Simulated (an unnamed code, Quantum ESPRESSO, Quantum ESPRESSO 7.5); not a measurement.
# Ta(110), 5 layers: capacitance across a vacuum gap

How does the Fermi level of Ta(110), 5 layers move as charge is added against a counter-electrode?

Method: plane-wave DFT, PBE, GBRV ultrasoft pseudopotentials (geometry by the unnamed code with PAW datasets; geometry under PBE), in Quantum ESPRESSO 7.5.

Experimental background.

For Ta (clean (110) face), “Anisotropic work function of elemental crystals” (2019, arxiv:1902.07811) quotes earlier work: work function (clean (110) face) 4.74 eV.

**1. Set-up**

The cell holds 5 atoms: 5 Ta. Its edges and angles: a = 2.867 Å, b = 2.867 Å, c = 24.362 Å, α = 90.0°, β = 90.0°, γ = 70.5°. It derives from Ta. Vacuum lies along c.

**2. Geometry from the unnamed code**

A relaxation in the unnamed code fixes the structure of this slab for the runs on it.

Contents of input.yaml:

```yaml
crystal:
  lattice:
    - [2.3405234457, -1.655, 0.0]
    - [2.3405234457, 1.655, 0.0]
    - [0.0, 0.0, 24.3620937829]
  atoms:
    - { symbol: Ta, position: [0.0, 0.0, 0.3078553127] }
    - { symbol: Ta, position: [0.5, 0.5, 0.4039276564] }
    - { symbol: Ta, position: [0.0, 0.0, 0.5] }
    - { symbol: Ta, position: [0.5, 0.5, 0.5960723436] }
    - { symbol: Ta, position: [0.0, 0.0, 0.6921446873] }
kpoints:
  mp_grid: { grid: [10, 10, 1] }
hamiltonian:
  xc: pbe
scf:
  occupations: { method: fermi_dirac, width: 0.1 }
  convergence: { dr2_threshold: 1.0e-08 }
efield:
  axis: 3
  dipole_correction: true
  ramp_position: 0.97
  ramp_width: 0.04
relax:
  f_tol: 0.01
  constraints: [{ sites: [0, 1, 2] }]
output:
  write_potential: true
  write_density: true
  volumetric_format: npy
```

On the command line:

```bash
dft run input.yaml --threads 4 --pin off --max-ram 8192MiB --backend cpu --events-out ev --progress --plain --runs-dir out
```

Numbers of over 12 decimals in the logs are rounded to 6 here.

What it wrote:

```text
Engine: dft, x86_64-unknown-linux-gnu
Pseudopotentials: kind: paw
Pseudopotential: Ta, paw, valence charge 13, recommended cutoff 420 eV (normal), Ta.paw
Functional definition: PBE
  parameter kappa = 0.804
  parameter beta = 0.066725
  exchange = pbe_x(kappa = kappa, mu = beta*pi^2/3)
  correlation = pbe_c(beta = beta)
Crystal: 5 atoms, lattice volume = 188.736 Å³
Basis set: ecut = 420 eV, 3691 PW (Γ), exchange–correlation on 40×40×360 points (8 copies of the dense FFT grid, shifted against one another)
Bands: 39, of which v1, the nominal top of the filled ones, is band 33 counted from 1 (32 counted from 0)
Symmetry: 4 space group operations
k-points: 31 of 100
Non-local potential: Ta, projectors of the file, l = 0: 3, l = 1: 2, l = 2: 2, l = 3: 1
PAW form: soft (Blöchl's): semilocal exchange-correlation on the pseudo side does not see the compensation charge
PAW one-centre angular grid: Ta, 590 points (default); XC on 64 Gauss nodes
Initial density: superposition of atomic densities (neutral atoms: chi_scale 0, normalization atom), corrected by the library's trained network
Initial wavefunctions: pseudopotential atomic-orbital guess
Functional: x = pbe(κ = 0.804, μ = 0.219515), c = pbe(β = 0.066725)
SCF iter   1: F=—  HF=-49659.101073 eV  |F-HF|=—  |Δ(HF+E_count)|=         —  Δρ=7.67e-3  dr2=3.77e0  ethr=1.77e-3  p=-0.001 e·Å  D=-7.46e-4 V/Å  ΔV_dip=0.02 eV  dr2_dipole=3.41e-3  V_vac-E_F(+/−)=5.10/5.08 eV  ⟨swp⟩=7.9  Hψ=5601  notcnv=0
efield: sawtooth ramp at fractional position 0.9700 (set: `efield.ramp_position`, or a place that a band, a saddle search or an elastic batch's reference lends), width 0.0400; the density the first Hamiltonian is built on has a dipole p = -0.001 e·Å; the dipole correction subtracts the counter field D = -7.46e-4 V/Å, which shifts the + side's vacuum level by +0.02 eV against the − side's; the planar-averaged density in the ramp window peaks in size at 4.5e-5 e/Å³
preconditioner: auto → LDOS  [metal: Δε(μ)=0.019 eV  Ē_g=3.752 eV  σ=0.100 eV  W_gap=0.05  n_scr=16 (ndim 8)  ℏωp=13.5 eV  f_vac=0.446  D(μ)=7.50/eV (n_scr^D=64)  β→1.0]
SCF iter   2: F=—  HF=-49659.025081 eV  |F-HF|=—  |Δ(HF+E_count)|=   7.60e-2  Δρ=1.93e-3  dr2=3.30e-2  ethr=1.77e-3  p=-0.000 e·Å  D=-1.26e-4 V/Å  ΔV_dip=0.00 eV  dr2_dipole=6.70e-5  V_vac-E_F(+/−)=4.83/4.82 eV  ⟨swp⟩=2.3  Hψ=1522  notcnv=0
SCF iter   3: F=—  HF=-49659.026024 eV  |F-HF|=—  |Δ(HF+E_count)|=   9.42e-4  Δρ=5.99e-4  dr2=4.41e-3  ethr=5.08e-5  p=-0.000 e·Å  D=-3.07e-5 V/Å  ΔV_dip=0.00 eV  dr2_dipole=9.59e-7  V_vac-E_F(+/−)=4.81/4.81 eV  ⟨swp⟩=2.3  Hψ=1618  notcnv=0
SCF iter   4: F=—  HF=-49659.025910 eV  |F-HF|=—  |Δ(HF+E_count)|=   1.14e-4  Δρ=1.41e-4  dr2=1.08e-4  ethr=6.79e-6  p=-0.000 e·Å  D=-9.12e-6 V/Å  ΔV_dip=0.00 eV  dr2_dipole=9.62e-8  V_vac-E_F(+/−)=4.79/4.79 eV  ⟨swp⟩=2.1  Hψ=1605  notcnv=0
SCF iter   5: F=—  HF=-49659.025918 eV  |F-HF|=—  |Δ(HF+E_count)|=   8.76e-6  Δρ=3.93e-5  dr2=4.37e-6  ethr=1.66e-7  p=-0.000 e·Å  D=-8.01e-7 V/Å  ΔV_dip=0.00 eV  dr2_dipole=1.90e-9  V_vac-E_F(+/−)=4.80/4.80 eV  ⟨swp⟩=2.8  Hψ=2032  notcnv=0
SCF iter   6: F=—  HF=-49659.025912 eV  |F-HF|=—  |Δ(HF+E_count)|=   6.11e-6  Δρ=1.34e-5  dr2=5.22e-7  ethr=6.72e-9  p=0.000 e·Å  D=1.16e-6 V/Å  ΔV_dip=-0.00 eV  dr2_dipole=1.01e-9  V_vac-E_F(+/−)=4.80/4.80 eV  ⟨swp⟩=2.6  Hψ=2256  notcnv=0
SCF iter   7: F=—  HF=-49659.025913 eV  |F-HF|=—  |Δ(HF+E_count)|=   2.64e-7  Δρ=4.01e-6  dr2=3.59e-8  ethr=8.03e-10  p=0.000 e·Å  D=2.36e-6 V/Å  ΔV_dip=-0.00 eV  dr2_dipole=1.11e-10  V_vac-E_F(+/−)=4.80/4.80 eV  ⟨swp⟩=2.6  Hψ=2211  notcnv=0
SCF iter   8: F=-49659.025913 eV  HF=-49659.025913 eV  |F-HF|=2.42e-9  |Δ(HF+E_count)|=   4.41e-8  Δρ=1.09e-6  dr2=4.55e-9  ethr=1.54e-11  p=0.000 e·Å  D=2.69e-6 V/Å  ΔV_dip=-0.00 eV  dr2_dipole=9.90e-12  V_vac-E_F(+/−)=4.80/4.80 eV  ⟨swp⟩=11.2  Hψ=9302  notcnv=0
SCF 1 converged in 8 iterations: F = -49659.025913 eV  dr2 = 4.55e-9
  greatest PAW one-centre occupation: 0.999 electrons in one spin orbital (limit 2), on the Ta atom at site 1 (counted from 0), in its partial waves of l = 0
relax step   1: F+E_penalty+E_count = -49659.02591265 eV  Δ(F+E_penalty+E_count) = +0.000e0 eV  max|allowed force component| = 4.739e-1 eV/Å  Δτ_max = 0.0000 Å  (8 SCF iters, accepted)
Initial density: handed on by an earlier stage of this run
Initial wavefunctions: those handed on with the density
iter 1 solved again at ethr=1.88e-3 eV; its pass at ethr=3.10e-3 eV (dr2=1.22e0 eV) is discarded
SCF iter   1: F=—  HF=-49659.099419 eV  |F-HF|=—  |Δ(HF+E_count)|=         —  Δρ=1.05e-2  dr2=1.39e0  ethr=1.88e-3  p=0.000 e·Å  D=5.35e-6 V/Å  ΔV_dip=-0.00 eV  dr2_dipole=4.37e-2  V_vac-E_F(+/−)=4.82/4.82 eV  ⟨swp⟩=1.0  Hψ=4609  notcnv=0
efield: sawtooth ramp at fractional position 0.9700 (set: `efield.ramp_position`, or a place that a band, a saddle search or an elastic batch's reference lends), width 0.0400; the density the first Hamiltonian is built on has a dipole p = 0.000 e·Å; the dipole correction subtracts the counter field D = 5.35e-6 V/Å, which shifts the + side's vacuum level by -0.00 eV against the − side's; the planar-averaged density in the ramp window peaks in size at 1.3e-5 e/Å³
preconditioner: auto → LDOS  [metal: Δε(μ)=0.004 eV  Ē_g=3.819 eV  σ=0.100 eV  W_gap=0.01  n_scr=16 (ndim 8)  ℏωp=13.5 eV  f_vac=0.457  D(μ)=6.67/eV (n_scr^D=46)  β→1.0]
SCF iter   2: F=—  HF=-49659.038137 eV  |F-HF|=—  |Δ(HF+E_count)|=   6.13e-2  Δρ=7.19e-3  dr2=4.93e-1  ethr=1.88e-3  p=0.015 e·Å  D=1.40e-2 V/Å  ΔV_dip=-0.34 eV  dr2_dipole=1.05e-2  V_vac-E_F(+/−)=4.45/4.79 eV  ⟨swp⟩=3.4  Hψ=2042  notcnv=0
SCF iter   3: F=—  HF=-49658.984717 eV  |F-HF|=—  |Δ(HF+E_count)|=   5.34e-2  Δρ=1.90e-3  dr2=3.57e-2  ethr=7.58e-4  p=0.007 e·Å  D=6.66e-3 V/Å  ΔV_dip=-0.16 eV  dr2_dipole=4.80e-4  V_vac-E_F(+/−)=4.64/4.80 eV  ⟨swp⟩=2.9  Hψ=2199  notcnv=0
SCF iter   4: F=—  HF=-49658.980618 eV  |F-HF|=—  |Δ(HF+E_count)|=   4.10e-3  Δρ=4.56e-4  dr2=1.35e-3  ethr=5.50e-5  p=0.008 e·Å  D=7.27e-3 V/Å  ΔV_dip=-0.18 eV  dr2_dipole=4.40e-4  V_vac-E_F(+/−)=4.62/4.80 eV  ⟨swp⟩=2.5  Hψ=1975  notcnv=0
SCF iter   5: F=—  HF=-49658.980746 eV  |F-HF|=—  |Δ(HF+E_count)|=   1.28e-4  Δρ=1.23e-4  dr2=3.22e-5  ethr=2.07e-6  p=0.007 e·Å  D=7.06e-3 V/Å  ΔV_dip=-0.17 eV  dr2_dipole=2.52e-6  V_vac-E_F(+/−)=4.63/4.80 eV  ⟨swp⟩=2.0  Hψ=1638  notcnv=0
SCF iter   6: F=—  HF=-49658.980761 eV  |F-HF|=—  |Δ(HF+E_count)|=   1.52e-5  Δρ=3.86e-5  dr2=9.80e-6  ethr=4.96e-8  p=0.007 e·Å  D=6.88e-3 V/Å  ΔV_dip=-0.17 eV  dr2_dipole=1.09e-6  V_vac-E_F(+/−)=4.63/4.80 eV  ⟨swp⟩=2.9  Hψ=2397  notcnv=0
[...]
SCF iter   3: F=—  HF=-49659.048858 eV  |F-HF|=—  |Δ(HF+E_count)|=   1.25e-2  Δρ=1.26e-3  dr2=1.66e-2  ethr=1.68e-4  p=0.003 e·Å  D=2.83e-3 V/Å  ΔV_dip=-0.07 eV  dr2_dipole=1.94e-4  V_vac-E_F(+/−)=4.73/4.80 eV  ⟨swp⟩=2.3  Hψ=2232  notcnv=0
SCF iter   4: F=—  HF=-49659.047038 eV  |F-HF|=—  |Δ(HF+E_count)|=   1.82e-3  Δρ=2.92e-4  dr2=5.82e-4  ethr=2.55e-5  p=0.002 e·Å  D=2.20e-3 V/Å  ΔV_dip=-0.05 eV  dr2_dipole=4.00e-5  V_vac-E_F(+/−)=4.74/4.80 eV  ⟨swp⟩=2.0  Hψ=1589  notcnv=0
SCF iter   5: F=—  HF=-49659.047034 eV  |F-HF|=—  |Δ(HF+E_count)|=   4.35e-6  Δρ=1.10e-4  dr2=7.82e-5  ethr=8.96e-7  p=0.002 e·Å  D=2.18e-3 V/Å  ΔV_dip=-0.05 eV  dr2_dipole=1.09e-6  V_vac-E_F(+/−)=4.74/4.80 eV  ⟨swp⟩=2.0  Hψ=1694  notcnv=0
SCF iter   6: F=—  HF=-49659.047024 eV  |F-HF|=—  |Δ(HF+E_count)|=   1.05e-5  Δρ=2.87e-5  dr2=3.24e-6  ethr=1.20e-7  p=0.002 e·Å  D=2.22e-3 V/Å  ΔV_dip=-0.05 eV  dr2_dipole=6.01e-9  V_vac-E_F(+/−)=4.74/4.80 eV  ⟨swp⟩=2.1  Hψ=1721  notcnv=0
SCF iter   7: F=—  HF=-49659.047022 eV  |F-HF|=—  |Δ(HF+E_count)|=   1.35e-6  Δρ=9.61e-6  dr2=6.09e-7  ethr=4.98e-9  p=0.002 e·Å  D=2.28e-3 V/Å  ΔV_dip=-0.06 eV  dr2_dipole=2.08e-8  V_vac-E_F(+/−)=4.74/4.80 eV  ⟨swp⟩=2.6  Hψ=2324  notcnv=0
SCF iter   8: F=—  HF=-49659.047022 eV  |F-HF|=—  |Δ(HF+E_count)|=   1.02e-7  Δρ=3.25e-6  dr2=8.99e-8  ethr=9.38e-10  p=0.002 e·Å  D=2.32e-3 V/Å  ΔV_dip=-0.06 eV  dr2_dipole=2.82e-10  V_vac-E_F(+/−)=4.74/4.80 eV  ⟨swp⟩=2.1  Hψ=1509  notcnv=0
SCF iter   9: F=-49659.047022 eV  HF=-49659.047022 eV  |F-HF|=4.99e-9  |Δ(HF+E_count)|=   1.62e-8  Δρ=1.03e-6  dr2=8.27e-9  ethr=1.54e-11  p=0.002 e·Å  D=2.34e-3 V/Å  ΔV_dip=-0.06 eV  dr2_dipole=1.09e-9  V_vac-E_F(+/−)=4.74/4.80 eV  ⟨swp⟩=9.6  Hψ=9773  notcnv=0
SCF 3 converged in 9 iterations: F = -49659.047022 eV  dr2 = 8.27e-9
  greatest PAW one-centre occupation: 0.999 electrons in one spin orbital (limit 2), on the Ta atom at site 4 (counted from 0), in its partial waves of l = 0
relax step   3: F+E_penalty+E_count = -49659.04702231 eV  Δ(F+E_penalty+E_count) = -2.111e-2 eV  max|allowed force component| = 3.440e-2 eV/Å  Δτ_max = 0.0744 Å  (9 SCF iters, accepted)
SCF iter   1: F=—  HF=-49659.047226 eV  |F-HF|=—  |Δ(HF+E_count)|=         —  Δρ=3.17e-4  dr2=1.37e-3  ethr=2.39e-5  p=0.002 e·Å  D=2.34e-3 V/Å  ΔV_dip=-0.06 eV  dr2_dipole=4.26e-6  V_vac-E_F(+/−)=4.74/4.80 eV  ⟨swp⟩=1.8  Hψ=1773  notcnv=0
efield: sawtooth ramp at fractional position 0.9700 (set: `efield.ramp_position`, or a place that a band, a saddle search or an elastic batch's reference lends), width 0.0400; the density the first Hamiltonian is built on has a dipole p = 0.002 e·Å; the dipole correction subtracts the counter field D = 2.34e-3 V/Å, which shifts the + side's vacuum level by -0.06 eV against the − side's; the planar-averaged density in the ramp window peaks in size at 6.8e-6 e/Å³
preconditioner: auto → LDOS  [metal: Δε(μ)=0.010 eV  Ē_g=3.725 eV  σ=0.100 eV  W_gap=0.03  n_scr=16 (ndim 8)  ℏωp=13.5 eV  f_vac=0.450  D(μ)=6.90/eV (n_scr^D=54)  β→1.0]
SCF iter   2: F=—  HF=-49659.047164 eV  |F-HF|=—  |Δ(HF+E_count)|=   6.13e-5  Δρ=1.90e-4  dr2=2.64e-4  ethr=2.10e-6  p=0.002 e·Å  D=2.00e-3 V/Å  ΔV_dip=-0.05 eV  dr2_dipole=2.27e-6  V_vac-E_F(+/−)=4.75/4.80 eV  ⟨swp⟩=2.0  Hψ=1859  notcnv=0
SCF iter   3: F=—  HF=-49659.047140 eV  |F-HF|=—  |Δ(HF+E_count)|=   2.45e-5  Δρ=5.85e-5  dr2=3.46e-5  ethr=4.07e-7  p=0.002 e·Å  D=2.19e-3 V/Å  ΔV_dip=-0.05 eV  dr2_dipole=9.52e-7  V_vac-E_F(+/−)=4.74/4.80 eV  ⟨swp⟩=2.1  Hψ=2049  notcnv=0
SCF iter   4: F=—  HF=-49659.047124 eV  |F-HF|=—  |Δ(HF+E_count)|=   1.54e-5  Δρ=1.35e-5  dr2=1.11e-6  ethr=5.32e-8  p=0.002 e·Å  D=2.16e-3 V/Å  ΔV_dip=-0.05 eV  dr2_dipole=2.25e-8  V_vac-E_F(+/−)=4.74/4.80 eV  ⟨swp⟩=2.0  Hψ=1627  notcnv=0
SCF iter   5: F=—  HF=-49659.047126 eV  |F-HF|=—  |Δ(HF+E_count)|=   1.93e-6  Δρ=4.48e-6  dr2=9.15e-8  ethr=1.71e-9  p=0.002 e·Å  D=2.16e-3 V/Å  ΔV_dip=-0.05 eV  dr2_dipole=1.27e-10  V_vac-E_F(+/−)=4.74/4.80 eV  ⟨swp⟩=2.0  Hψ=1798  notcnv=0
SCF iter   6: F=-49659.047126 eV  HF=-49659.047126 eV  |F-HF|=4.71e-9  |Δ(HF+E_count)|=   2.41e-8  Δρ=1.65e-6  dr2=5.28e-9  ethr=1.54e-11  p=0.002 e·Å  D=2.16e-3 V/Å  ΔV_dip=-0.05 eV  dr2_dipole=7.50e-11  V_vac-E_F(+/−)=4.74/4.80 eV  ⟨swp⟩=11.2  Hψ=9580  notcnv=0
SCF 4 converged in 6 iterations: F = -49659.047126 eV  dr2 = 5.28e-9
relax step   4: F+E_penalty+E_count = -49659.04712629 eV  Δ(F+E_penalty+E_count) = -1.040e-4 eV  max|allowed force component| = 2.056e-3 eV/Å  Δτ_max = 0.0058 Å  (6 SCF iters, accepted)
NSCF: frozen V_eff on 31 k-points
the band table was solved once a step of the walk had ended and its energy, with any forces and stress, was formed, with the checks that follow a solve (5755 applications of the Hamiltonian). They found nothing against the state; the energy, forces and stress were not computed again (output.eigenvalues in the input reference)
WARN: The output density's exchange-correlation potential varies sharply where the density is thin. Do not read a vacuum level from v_tot or v_xc, or from such a field of the output density. On a cell that repeats whose density bears no net charge and no dipole along the vacuum's axis use v_es (v_loc + v_h of the components); under efield.dipole_correction with no amplitude use v_es + v_field, which holds any externa [...]
SCF converged after 6 iterations
Free energy (F): -49659.047126 eV
Harris-Foulkes:  -49659.047126 eV  (|F-HF|=4.71e-9)
Internal energy: -49658.820021 eV  (E = F + TS)
E sigma→0 (E₀):  -49658.933574 eV
Entropy (-TS):   -0.227105 eV (-45.421 meV/atom)
Fermi energy:    6.594022 eV
Dipole field:    D = 0.002174 V/Å  (p = 0.002267 e·Å, saw-weighted, corrected)
Work function:   Φ+ = 4.7428 eV   Φ− = 4.7958 eV
Levels:          The Fermi level and band energies are counted from a zero that moves with the ramp; work functions are not
--- Per-component energies (eV) ---
  E_band       = -1306.502486
  E_kinetic    = 1823.572533
  E_local      = -58558.750879  (includes V_loc(G=0)·N_el)
  E_nonlocal   = 74.206457
  E_hartree    = 28466.743833
  E_xc         = -1088.520321
  E_vxc        = -1015.181003  (∫ρ·V_xc dr)
  E_paw        = -41982.483624  (= ΣΔE_a)
  E_vpaw       = -563.799688  (= ΣTr[D̂ρ^β])
  E_aug_tail   = 0.000702  (compensation charges beyond the density's cutoff)
  E_efield     = 0.000002  (sawtooth field / dipole correction)
  E_vefield    = -0.033122  (∫n·V_field dr)
  E_ewald      = 21606.411275
  E_smearing   = -0.227105  (= −TS)
  E_closure    = 0.000000  (closes the sum)
  Σ components = -49659.047126   (vs F -49659.047126, Δ=0.00e0)
--- Forces (eV/Å), atoms counted from 1 ---
  atom   1  Ta    -0.00000000     0.00000000     0.42409136
  atom   2  Ta     0.00000000     0.00000000    -0.44051508
  atom   3  Ta    -0.00000000     0.00000000     0.01765932
  atom   4  Ta    -0.00000000    -0.00000000     0.00081179
  atom   5  Ta     0.00000000     0.00000000    -0.00205609
  max |Σ_I F_I| component: 8.70e-6 eV/Å
--- Band table (eV; the first three rows and the last of 31) ---
  k-point 0: bands = [... 29 lower, 6.2399, 6.5715, 6.8563, 7.0476, 7.0856, 7.2732, 7.5462, 7.8773, ... 2 higher]
  k-point 1: bands = [... 29 lower, 6.1476, 6.5390, 6.6901, 6.8181, 6.9754, 7.3347, 7.4663, 7.6531, ... 2 higher]
  k-point 2: bands = [... 29 lower, 5.9492, 6.1765, 6.3165, 6.4871, 6.5426, 6.6476, 8.0359, 8.0899, ... 2 higher]
  k-point 30: bands = [... 29 lower, 6.1723, 6.4335, 7.7909, 8.3673, 8.3692, 8.7813, 8.9252, 9.6302, ... 2 higher]
--- Relaxed structure (4 steps of the walk, 3 accepted, 0 SCFs on fresh bases) ---
  F+E_penalty+E_count = -49659.04712629 eV   max|allowed force component| = 2.056e-3 eV/Å
  atoms:
    - { symbol: Ta, position: [0.0, 0.0, 0.3078553127] }
    - { symbol: Ta, position: [0.500000, 0.500000, 0.4039276564] }
    - { symbol: Ta, position: [0.0, 0.0, 0.5] }
    - { symbol: Ta, position: [0.500000, 0.500000, 0.597011] }
    - { symbol: Ta, position: [8.134705999257197e-19, 8.134705999257189e-19, 0.689329] }
```

Run time: 14 s. Hardware: 4 threads of Intel Xeon 6975P-C (Granite Rapids), shared host; peak memory 0.6 GiB; 49 s of CPU time.

Step by step:

| step | energy less that of the first step (eV) | largest force component (eV/Å) |
| --- | --- | --- |
| 1 | 0.0000 | 0.4739 |
| 2 | 0.0451 | 1.0469 |
| 3 | -0.0211 | 0.0344 |
| 4 | -0.0212 | 0.0021 |

Relaxation step 2 was tried and not accepted.

The atoms that moved most (Å):

| atom | dx | dy | dz | length |
| --- | --- | --- | --- | --- |
| Ta5 | 0.000 | 0.000 | -0.069 | 0.069 |
| Ta4 | 0.000 | 0.000 | 0.023 | 0.023 |

The relaxed structure:

```xyz
5
Lattice="2.3405 -1.6550 0.0000 2.3405 1.6550 0.0000 0.0000 0.0000 24.3621" Properties=species:S:1:pos:R:3
Ta    0.0000    0.0000    7.5000
Ta    2.3405    0.0000    9.8405
Ta    0.0000    0.0000   12.1810
Ta    2.3405    0.0000   14.5444
Ta    0.0000    0.0000   16.7935
```

The relaxation lowers the energy by 4 meV an atom. Held were the atoms numbered 1, 2 and 3; the forces quoted are those on the free ones.

Read from the output:

* free energy: -49659.0471 eV
* energy at zero smearing: -49658.9336 eV
* smearing term TS: 0.2271 eV
* Fermi energy: 6.594 eV
* symmetry operations: 4
* work function of the upper face: 4.743 eV
* work function of the lower face: 4.796 eV
* dipole along the normal: 0.002267 e·Å

[end of part 1 of 6]

[Logs are printed without paths, hosts, clocks, repeated set-up lines and the standing remarks that a program may print on its own settings, such as how far it seeks lower states.]

[Hosts, paths, dates, database ids (printed as entryN), source tags and the programs' standing remarks are cut or masked in the printed files.]

[Maps of the electrostatic potential energy from the unnamed code leave out the sawtooth potential of an applied field or a dipole correction, so their vacuum need not be flat; planar profiles and work functions include it.]
